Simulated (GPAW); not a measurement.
# Li K-edge XANES of Li2O (Fm-3m), part 2 of 4

Aim: the dependence of the Li K near-edge features of Li2O (Fm-3m) on volume.

GPAW 26.7.0; X-ray absorption from dipole matrix elements to empty bands, plane-wave PAW LDA.

So far. Step 2 (Ground state of the crystal): The mesh shows a gap of 4.90 eV, so the hole is first treated in a charged cell, without the excited electron.

## Step 4: Spectrum with FCH, Li atom 2

The holes are 5.6 Å apart. In GPAW the data set carries the hole's charge, so charge=0 means a charged cell and charge=-1 a neutral one. The excited electron is left out and a uniform background balances the charge. After the field has converged, empty bands are computed with the density fixed and the dipole matrix elements are summed.

The absorber has 4 O at 2.00 Å (tetrahedral, site symmetry -43m).

Input file xas.py:

```python
import numpy as np
from ase import Atoms
from ase.parallel import parprint, paropen
from gpaw import GPAW, PW, FermiDirac, Mixer, MixerDif, setup_paths
from gpaw.test import gen
setup_paths.insert(0, '.')
gen('Li', name='fch1s', xcname='LDA', corehole=(1, 0, 1), write_xml=True)
from gpaw.mpi import world
world.barrier()

atoms = Atoms('O6Li12',
    cell=[[-2.305, -2.305, -4.61],
     [-2.305, -2.305, 4.61],
     [-2.305, 4.61, 2.305]],
    scaled_positions=[[0, 0, 0],
     [0.66666667, 0, 0.33333333],
     [0.5, 0.5, 0],
     [0.33333333, 0, 0.66666667],
     [0.16666667, 0.5, 0.33333333],
     [0.83333333, 0.5, 0.66666667],
     [0.875, 0.625, 0],
     [0.54166667, 0.625, 0.33333333],
     [0.375, 0.125, 0],
     [0.20833333, 0.625, 0.66666667],
     [0.04166667, 0.125, 0.33333333],
     [0.70833333, 0.125, 0.66666667],
     [0.625, 0.875, 0],
     [0.29166667, 0.875, 0.33333333],
     [0.125, 0.375, 0],
     [0.95833333, 0.875, 0.66666667],
     [0.79166667, 0.375, 0.33333333],
     [0.45833333, 0.375, 0.66666667]],
    pbc=True)
atoms.calc = calc = GPAW(legacy_gpaw=True, mode=PW(500, force_complex_dtype=True), xc='LDA', setups={6: 'fch1s'},
    kpts={'size': (4, 3, 4), 'gamma': True}, occupations=FermiDirac(0.02),
    charge=0, mixer=Mixer(0.1, 5, 50), maxiter=150,
    convergence={'density': 0.0001, 'eigenstates': 1e-6}, txt='scf.txt')
energy = atoms.get_potential_energy() + calc.get_reference_energy()
ef = calc.get_fermi_level()
out = dict(energy=energy, fermi=ef, forces=atoms.get_forces().tolist())
parprint(f'all-electron energy {energy:.4f} eV, Fermi level {ef:.4f} eV')
ev = np.array([[calc.get_eigenvalues(k, s) for k in range(len(calc.get_ibz_k_points()))] for s in range(calc.get_number_of_spins())])
out['homo'], out['lumo'], out['counts'] = ev[ev < ef].max(), ev[ev > ef].min(), sorted(set((ev < ef).sum((0, 2)).tolist()))
out['filled'] = (ev[:, 0] < ef).sum(1).tolist()

from ase.units import Ha
from gpaw.xas import dipole_matrix_elements
nb = int(calc.get_number_of_electrons() / 2) + 90
top, nb = nb, nb + 8 + nb // 12
nscf = calc.fixed_density(kpts={'size': (5, 5, 5), 'gamma': True}, nbands=nb,
    convergence={'bands': top, 'eigenstates': 5e-3}, maxiter=60, txt='nscf.txt')
cell = atoms.cell.array
ops = [cell.T @ U.T @ np.linalg.inv(cell.T) for U in nscf.wfs.kd.symmetry.op_scc]
filled = [24]  # bands filled in the ground state, by spin
E = np.arange(-6, 34, 0.1)
fwhm = np.interp(E, [4, 25], [0.9, 3.5])
Y, X, zero, highest = 0, 0, 1e9, 1e9
for spin in range(nscf.get_number_of_spins()):
    wfs = nscf.wfs
    mine = wfs.bd.get_slice()  # this rank's bands
    A = dipole_matrix_elements(wfs.setups[6])
    eps = np.zeros((wfs.kd.nibzkpts, nb))
    d = np.zeros((3, A.shape[1], wfs.kd.nibzkpts, nb), complex)
    for kpt in wfs.kpt_u:
        if kpt.s == spin and 6 in kpt.P_ani:
            eps[kpt.k, mine] = kpt.eps_n * Ha
            d[:, :, kpt.k, mine] = (kpt.weight * wfs.nspins / 2) ** 0.5 * np.inner(A, kpt.P_ani[6])
    world.sum(eps)
    world.sum(d)
    T = np.einsum('amkn,bmkn->abkn', d, d.conj()).real
    T = sum(np.einsum('ai,ijkn,bj->abkn', R, T, R) for R in ops) / len(ops)
    empty = np.ones_like(eps, bool) & (np.arange(nb) >= filled[spin])
    zero, highest = min(zero, eps[empty].min()), min(highest, eps[:, top - 1].min())
    lines = [(eps, T, empty)] if spin == 0 else lines + [(eps, T, empty)]
for eps, T, empty in lines:
    f = np.einsum('aakn->akn', T).reshape(3, -1)
    x = eps.ravel() - zero
    w = np.interp(x, E, fwhm) / 2.35482
    g = np.exp(-0.5 * ((E[:, None] - x) / w) ** 2) / (w * (2 * np.pi) ** 0.5)
    Y = Y + (f * empty.ravel()) @ g.T
    X = X + (f * ~empty.ravel()) @ g.T
out.update(E=E.round(2).tolist(), xas=Y.tolist(), xes=X.tolist(), zero=zero, valid=highest - zero, nk=len(eps), nb=nb)
for i in range(0, len(E), 10):
    parprint(f'{E[i]:7.2f}', *(f'{v:10.3e}' for v in Y[:, i]))
import json
with paropen('out.json', 'w') as f:
    json.dump(out, f)
```

Command:

```bash
OMP_NUM_THREADS=1 mpirun -n 4 gpaw python xas.py
```

Numbers of over 12 decimals in the logs are rounded to 6 here.

What it wrote:

```text
Input parameters:
  convergence: {density: 0.0001,
                eigenstates: 1e-06}
  kpts: {gamma: True,
         size: (4, 3, 4)}
  maxiter: 150
  mixer: {backend: pulay,
          beta: 0.1,
          method: separate,
          nmaxold: 5,
          weight: 50}
  mode: {ecut: 500.0,
         force_complex_dtype: True,
         name: pw}
  occupations: {fixmagmom: False,
                name: fermi-dirac,
                width: 0.02}
  setups: {6: fch1s}

Initialize ...

[... PAW data sets ...]

Reference energy: -14495.365362  # eV

Spin-paired calculation

[... convergence settings ...]
Symmetries present (total): 2
  [... symmetry matrices ...]

48 k-points: 4 x 3 x 4 Monkhorst-Pack grid + [1/8,0.000000,1/8]
17 k-points in the irreducible part of the Brillouin zone
       k-points in crystal coordinates                weights
   0:     0.00000000    0.00000000    0.00000000          1/48
   1:     0.00000000    0.00000000    0.25000000          2/48
   2:     0.00000000    0.00000000    0.50000000          1/48
   3:     0.00000000    0.33333333    0.00000000          2/48
   4:     0.00000000    0.33333333    0.25000000          4/48
   5:     0.00000000    0.33333333    0.50000000          2/48
   6:     0.25000000   -0.33333333    0.00000000          4/48
   7:     0.25000000   -0.33333333    0.50000000          4/48
   8:     0.25000000    0.00000000    0.00000000          4/48
   9:     0.25000000    0.00000000    0.50000000          4/48
          ...
  16:     0.50000000    0.33333333    0.50000000          4/48

Wave functions: Plane wave expansion
  Cutoff energy: 500.000 eV
  Number of coefficients (min, max): 3710, 3747
  Pulay-stress correction: 0.000000 eV/Ang^3 (de/decut=0.000000)
  Using FFTW library
  Wavefunction extrapolation:
    Improved wavefunction reuse through dual PAW basis

Occupation numbers: Fermi-Dirac:
  width: 0.0200  # eV

Eigensolver
   Davidson(niter=2)

Densities:
  Coarse grid: 30*30*30 grid
  Fine grid: 60*60*60 grid
  Total Charge: 1.000000

Density mixing:
  Method: separate
  Backend: pulay
  Linear mixing parameter: 0.1
  old densities: 5
  Width of damping distribution: 1.1
  Damping of long wavelength oscillations: 50

[... Hamiltonian set-up ...]
Number of atoms: 18
Number of atomic orbitals: 72
Number of bands in calculation: 33
Number of valence electrons: 48
Bands to converge: occupied

... initialized

Initializing position-dependent things.

Density initialized from atomic densities
Creating initial wave functions:
  33 bands from LCAO basis set

                Li

              Li
                LiO  Li
                   O
         Li O Li    Li O
             Li Li
              LiO   Li
                  O
             Li

Atomic positions and initial magnetic moments

Positions:
   0 O      0.000000    0.000000    0.000000    ( 0.0000,  0.0000,  0.0000)
   1 O     -2.305000   -0.000000   -2.305000    ( 0.0000,  0.0000,  0.0000)
   2 O     -2.305000   -2.305000    0.000000    ( 0.0000,  0.0000,  0.0000)
   3 O     -2.305000    2.305000    0.000000    ( 0.0000,  0.0000,  0.0000)
   4 O     -2.305000   -0.000000    2.305000    ( 0.0000,  0.0000,  0.0000)
   5 O     -4.610000    0.000000    0.000000    ( 0.0000,  0.0000,  0.0000)
   6 Li    -3.457500   -3.457500   -1.152500    ( 0.0000,  0.0000,  0.0000)
[...]
15 Li    -5.762500   -1.152500    1.152500    ( 0.0000,  0.0000,  0.0000)
  16 Li    -3.457500   -1.152500   -1.152500    ( 0.0000,  0.0000,  0.0000)
  17 Li    -3.457500    1.152500    1.152500    ( 0.0000,  0.0000,  0.0000)

Unit cell:
           periodic     x           y           z      points  spacing
  1. axis:    yes   -2.305000   -2.305000   -4.610000    30     0.1558
  2. axis:    yes   -2.305000   -2.305000    4.610000    30     0.1774
  3. axis:    yes   -2.305000    4.610000    2.305000    30     0.1630

  Lengths:   5.646074   5.646074   5.646074
  Angles:   80.405932 120.000000 109.471221

Effective grid spacing dv^(1/3) = 0.1759

iter:   1  -108.853102
iter:   2  -107.827190   -1.44  -0.86
iter:   3  -106.782269   -1.44  -0.94
iter:   4  -106.666170   -1.48  -1.12
iter:   5  -106.613027   -2.26  -1.64
iter:   6  -106.599224   -2.80  -2.05
iter:   7  -106.583698   -3.04  -2.20
iter:   8  -106.584136c  -3.83  -2.59
iter:   9  -106.582747c  -4.29  -2.74
iter:  10  -106.582733c  -5.00  -3.21
iter:  11  -106.582714c  -6.50c -3.24
iter:  12  -106.582697c  -5.88  -3.34
iter:  13  -106.582689c  -6.50c -3.81
iter:  14  -106.582689c  -7.97c -4.15c

Converged after 14 iterations.

Dipole moment: (-0.542048, -0.542048, -0.930727) |e|*Ang

Energy contributions relative to reference atoms: (reference = -14495.365362)

Kinetic:        +69.267283
Potential:      -76.495084
External:        +0.000000
XC:             -99.484205
Entropy (-ST):   -0.000000
Local:           +0.129318
SIC:             +0.000000
--------------------------
Free energy:   -106.582689
Extrapolated:  -106.582689

Showing only first 2 kpts
 Kpt  Band  Eigenvalues  Occupancy
  0    22      1.43347    2.00000
  0    23      1.43533    2.00000
  0    24      6.01858    0.00000
  0    25      7.65565    0.00000

  1    22      1.12774    2.00000
  1    23      1.34322    2.00000
  1    24      6.43079    0.00000
[...]
Fermi level: 2.72309

Gap: 4.248 eV
Transition (v -> c):
  (s=0, k=0, n=23, [0.00, 0.00, 0.00]) -> (s=0, k=2, n=24, [0.00, 0.00, 0.50])
Direct/indirect transitions are different
Direct gap: 4.392 eV
Transition at: (s=0, k=2, n=23, [0.00, 0.00, 0.50])

Forces in eV/Ang:
  0 O     1.26878    1.26878   -1.27553
  1 O    -0.01626   -0.00400    0.01471
  2 O    -1.24950   -1.24950   -1.27240
  3 O    -0.00400   -0.01626    0.01471
  4 O     1.37805   -1.34245    1.24473
  5 O    -1.34245    1.37805    1.24473
  6 Li   -0.07094   -0.07094    0.08170
[...]
15 Li   -0.03558   -0.68364    0.03343
 16 Li    0.16759    0.55001   -0.16717
 17 Li    0.55001    0.16759   -0.16717
Scalar-relativistic atomic LDA calculation for Li (Lithium, Z=3)
Core hole in 1s state (1s occupation: 1.0)
300 radial gridpoints.
|------------------------------------------------|
|------------------------------------------------|
[... the atom generator's iteration count ...]

Energy contributions:
-------------------------
Kinetic:       +4.802428
XC:            -0.868730
Potential:     -8.792701
-------------------------
Total:         -4.859003

state      eigenvalue         ekin         rmax
-----------------------------------------------
1s^1.0 :    -3.111117     4.172383        0.342
2s^1.0 :    -0.451969     0.630045        2.146
2p^0.0 :    -0.373048     0.566752        1.896
-----------------------------------------------
(units: Bohr and Hartree)

Generating PAW setup
Kinetic energy of the core from tauc = 4.172937
Cutoffs:
rc(s)=2.000
rc(p)=2.000
rc(d)=2.000
rc(vbar)=1.800
rc(comp)=2.000
rc(nct)=2.000

Kinetic energy of the core states: 4.172383
Charge: 1.0
Core electrons: 1.0
Valence electrons: 1.0
Pseudo-core charge: 0.040575
Shape function alpha=2.500
Pseudo-electron charge 1.068451
state    eigenvalue         norm
--------------------------------
2s(1) :    -0.451969     1.027876
*s    :     0.548031
2p(0) :    -0.373048     0.945113
*p    :     0.626952
*d    :     0.000000
--------------------------------

Diagonalizing with gridspacing h=0.050

state   all-electron     PAW
-------------------------------
2s:      -0.451969    -0.451984
2p:      -0.373048    -0.373160
*d:                   -0.093511
*f:                   -0.020693
-------------------------------
all-electron energy -14601.9481 eV, Fermi level 2.7231 eV
[...]
31.00  7.513e-04  7.513e-04  7.641e-04
  32.00  7.803e-04  7.803e-04  7.889e-04
  33.00  7.961e-04  7.961e-04  7.906e-04
```

Run time: 93 s. Hardware: 4 MPI ranks of Arm Neoverse V1, shared host; peak memory 0.43 GiB.

The Li K spectrum, Li atom 2, full core hole (charged cell) (energy from the lowest empty level; intensity scaled to a mean of 1 over the first 20 eV):

```
E (eV)  intensity
  -2.0       0.00
  -1.4       0.00
  -0.8       0.01
  -0.2       0.13
   0.4       0.56
   1.0       1.33
   1.6       2.01
   2.2       1.58
   2.8       0.69
   3.4       0.45
   4.0       0.90
   4.6       2.96
   5.2       3.47
   5.8       2.29
   6.4       1.34
   7.0       1.01
   7.6       0.66
   8.2       0.47
   8.8       0.38
   9.4       0.31
  10.0       0.34
  10.6       0.47
  11.2       0.63
  11.8       0.78
  12.4       0.85
  13.0       0.81
  13.6       0.71
  14.2       0.63
  14.8       0.64
  15.4       0.75
  16.0       0.90
  16.6       1.03
  17.2       1.04
  17.8       0.97
  18.4       0.84
  19.0       0.72
  19.6       0.61
  20.2       0.51
  20.8       0.43
  21.4       0.36
  22.0       0.31
  22.6       0.27
  23.2       0.25
  23.8       0.25
  24.4       0.25
  25.0       0.26
  25.6       0.25
  26.2       0.24
  26.8       0.22
  27.4       0.21
  28.0       0.20
  28.6       0.20
  29.2       0.21
  29.8       0.21
```

Main maxima below 24 eV (height): 1.7 eV (2.05), 5.0 eV (3.60), 12.4 eV (0.85) and 17.0 eV (1.05). A K edge sees empty p states on the absorber.

The hole costs E(hole) − E(ground) = 52.72 eV, and the lowest empty level of the hole cell on the spectrum's mesh lies at 5.82 eV, which puts the zero at 58.54 eV. One term is added: -3.34 eV, since the hole is spin-paired here and a spin-polarised one costs that much less in the free atom (computed apart). The photon energy is then 55.20 eV. The tabulated edge of the element is 54.7 eV. The functional and the charged cell's background leave an error in such absolute values: in the free atom LDA prices this hole 1.0 eV below PBE (computed apart), and PBE is itself good to a few eV.

## Step 5: Reference energy of the supercell

The cell changes for the next run, so it gets a reference energy of its own.

The cell differs from the one that the last finished run ended in (a 5.646 → 5.531 Å, b 5.646 → 5.531 Å, c 5.646 → 5.531 Å).

Input file scf.py:

```python
import numpy as np
from ase import Atoms
from ase.parallel import parprint, paropen
from gpaw import GPAW, PW, FermiDirac, Mixer, MixerDif, setup_paths
from gpaw.test import gen
setup_paths.insert(0, '.')
gen('Li', name='nch1s', xcname='LDA', corehole=(1, 0, 0), write_xml=True)
from gpaw.mpi import world
world.barrier()

atoms = Atoms('O6Li12',
    cell=[[-2.25794598, -2.25794598, -4.51589196],
     [-2.25794598, -2.25794598, 4.51589196],
     [-2.25794598, 4.51589196, 2.25794598]],
    scaled_positions=[[0, 0, 0],
     [0.66666667, 0, 0.33333333],
     [0.5, 0.5, 0],
     [0.33333333, 0, 0.66666667],
     [0.16666667, 0.5, 0.33333333],
     [0.83333333, 0.5, 0.66666667],
     [0.875, 0.625, 0],
     [0.54166667, 0.625, 0.33333333],
     [0.375, 0.125, 0],
     [0.20833333, 0.625, 0.66666667],
     [0.04166667, 0.125, 0.33333333],
     [0.70833333, 0.125, 0.66666667],
     [0.625, 0.875, 0],
     [0.29166667, 0.875, 0.33333333],
     [0.125, 0.375, 0],
     [0.95833333, 0.875, 0.66666667],
     [0.79166667, 0.375, 0.33333333],
     [0.45833333, 0.375, 0.66666667]],
    pbc=True)
atoms.calc = calc = GPAW(legacy_gpaw=True, mode=PW(500, force_complex_dtype=True), xc='LDA', setups={6: 'nch1s'},
    kpts={'size': (4, 3, 4), 'gamma': True}, occupations=FermiDirac(0.02),
    charge=0, mixer=Mixer(0.1, 5, 50), maxiter=150,
    convergence={'density': 0.0001, 'eigenstates': 1e-6}, txt='scf.txt')
energy = atoms.get_potential_energy() + calc.get_reference_energy()
ef = calc.get_fermi_level()
out = dict(energy=energy, fermi=ef, forces=atoms.get_forces().tolist())
parprint(f'all-electron energy {energy:.4f} eV, Fermi level {ef:.4f} eV')
ev = np.array([[calc.get_eigenvalues(k, s) for k in range(len(calc.get_ibz_k_points()))] for s in range(calc.get_number_of_spins())])
out['homo'], out['lumo'], out['counts'] = ev[ev < ef].max(), ev[ev > ef].min(), sorted(set((ev < ef).sum((0, 2)).tolist()))
out['filled'] = (ev[:, 0] < ef).sum(1).tolist()
import json
with paropen('out.json', 'w') as f:
    json.dump(out, f)
```

Command:

```bash
OMP_NUM_THREADS=1 mpirun -n 4 gpaw python scf.py
```

What it wrote:

```text
Input parameters:
  convergence: {density: 0.0001,
                eigenstates: 1e-06}
  kpts: {gamma: True,
         size: (4, 3, 4)}
  maxiter: 150
  mixer: {backend: pulay,
          beta: 0.1,
          method: separate,
          nmaxold: 5,
          weight: 50}
  mode: {ecut: 500.0,
         force_complex_dtype: True,
         name: pw}
  occupations: {fixmagmom: False,
                name: fermi-dirac,
[...]
--------------------------------
2s(1) :    -0.105610     0.995217
*s    :     0.894390
2p(0) :    -0.041382     0.995581
*p    :     0.958618
*d    :     0.000000
--------------------------------

Diagonalizing with gridspacing h=0.050

state   all-electron     PAW
-------------------------------
2s:      -0.105610    -0.105589
2p:      -0.041382    -0.041286
*d:                    0.026692
*f:                    0.061621
-------------------------------
all-electron energy -14654.7031 eV, Fermi level 2.7796 eV
[key lines of the parts left out:]
Converged after 12 iterations.
Dipole moment: (0.000799, 0.000799, -0.001420) |e|*Ang
Free energy:    -91.949144
Fermi level: 2.77962
```

Run time: 17 s. Hardware: 4 MPI ranks; peak memory 0.27 GiB.

Reference energy: -14654.703 eV with the cores included.

## Step 6: Spectrum with FCH, Li atom 2

Shorter bonds are expected to push antibonding states and scattering resonances up, and longer ones down; the cell is scaled to test that.

Changed against the first core-hole run: volume scale from 1 to 0.94.

Changes to xas.py since step 4:

```diff
@@ -11,5 +11,5 @@
 atoms = Atoms('O6Li12',
-    cell=[[-2.305, -2.305, -4.61],
-     [-2.305, -2.305, 4.61],
-     [-2.305, 4.61, 2.305]],
+    cell=[[-2.25794598, -2.25794598, -4.51589196],
+     [-2.25794598, -2.25794598, 4.51589196],
+     [-2.25794598, 4.51589196, 2.25794598]],
     scaled_positions=[[0, 0, 0],
@@ -47,3 +47,3 @@
 from gpaw.xas import dipole_matrix_elements
-nb = int(calc.get_number_of_electrons() / 2) + 90
+nb = int(calc.get_number_of_electrons() / 2) + 85
 top, nb = nb, nb + 8 + nb // 12
```

Command:

```bash
OMP_NUM_THREADS=1 mpirun -n 4 gpaw python xas.py
```

What it wrote:

```text
Input parameters:
  convergence: {density: 0.0001,
                eigenstates: 1e-06}
  kpts: {gamma: True,
         size: (4, 3, 4)}
  maxiter: 150
  mixer: {backend: pulay,
          beta: 0.1,
          method: separate,
          nmaxold: 5,
          weight: 50}
  mode: {ecut: 500.0,
         force_complex_dtype: True,
         name: pw}
  occupations: {fixmagmom: False,
                name: fermi-dirac,
[...]
*p    :     0.626952
*d    :     0.000000
--------------------------------

Diagonalizing with gridspacing h=0.050

state   all-electron     PAW
-------------------------------
2s:      -0.451969    -0.451984
2p:      -0.373048    -0.373160
*d:                   -0.093511
*f:                   -0.020693
-------------------------------
all-electron energy -14602.5531 eV, Fermi level 3.1119 eV
[...]
32.00  6.818e-04  6.818e-04  6.935e-04
  33.00  7.138e-04  7.138e-04  7.252e-04
[key lines of the parts left out:]
Converged after 15 iterations.
Dipole moment: (-0.535230, -0.535230, -0.912264) |e|*Ang
Free energy:   -107.187722
Fermi level: 3.11193
```

Wall time 80 s (4 MPI ranks); peak memory 0.41 GiB; 5.3 min of CPU time.

```
E (eV)  first run  this run
  -2.0       0.00      0.00
  -1.0       0.00      0.00
   0.0       0.23      0.20
   1.0       1.33      1.08
   2.0       1.89      1.92
   3.0       0.57      0.68
   4.0       0.90      0.45
   5.0       3.60      3.36
   6.0       1.87      2.71
   7.0       1.01      1.09
   8.0       0.51      0.62
   9.0       0.35      0.43
  10.0       0.34      0.33
  11.0       0.58      0.43
  12.0       0.82      0.68
  13.0       0.81      0.83
  14.0       0.65      0.73
  15.0       0.66      0.61
  16.0       0.90      0.70
  17.0       1.05      0.95
  18.0       0.93      1.04
  19.0       0.72      0.89
  20.0       0.54      0.69
  21.0       0.41      0.53
  22.0       0.31      0.40
  23.0       0.26      0.30
  24.0       0.25      0.25
  25.0       0.26      0.24
  26.0       0.24      0.25
  27.0       0.22      0.25
  28.0       0.20      0.22
  29.0       0.21      0.20
  30.0       0.22      0.19
```

The scaled spectrum changes by 25 % r.m.s. A shift of +0.2 eV leaves 12 %. The highest intensity below 16 eV goes from 5.0 eV (3.60) to 5.3 eV (3.86).

The photon energy of the zero moves by -0.09 eV.

(Continued in part 3 of 4.)

[Banner, clock and machine lines of the logs are left out without a mark of their own.]

[Logs are printed without paths, hosts, clocks, repeated set-up lines and the standing remarks that a program may print on its own settings, such as how far it seeks lower states.]

[Hosts, paths, dates, database ids (printed as entryN), source tags and the programs' standing remarks are cut or masked in the printed files.]

[Lists of maxima count a maximum above −3 eV only where it reaches 4 % of the highest in the window and stands out from its surroundings by 2 % of it (1.5 % where it reaches 55 %); shoulders and weaker maxima are passed over, and of the rest the first, up to two pre-edge ones and the few strongest are named.]
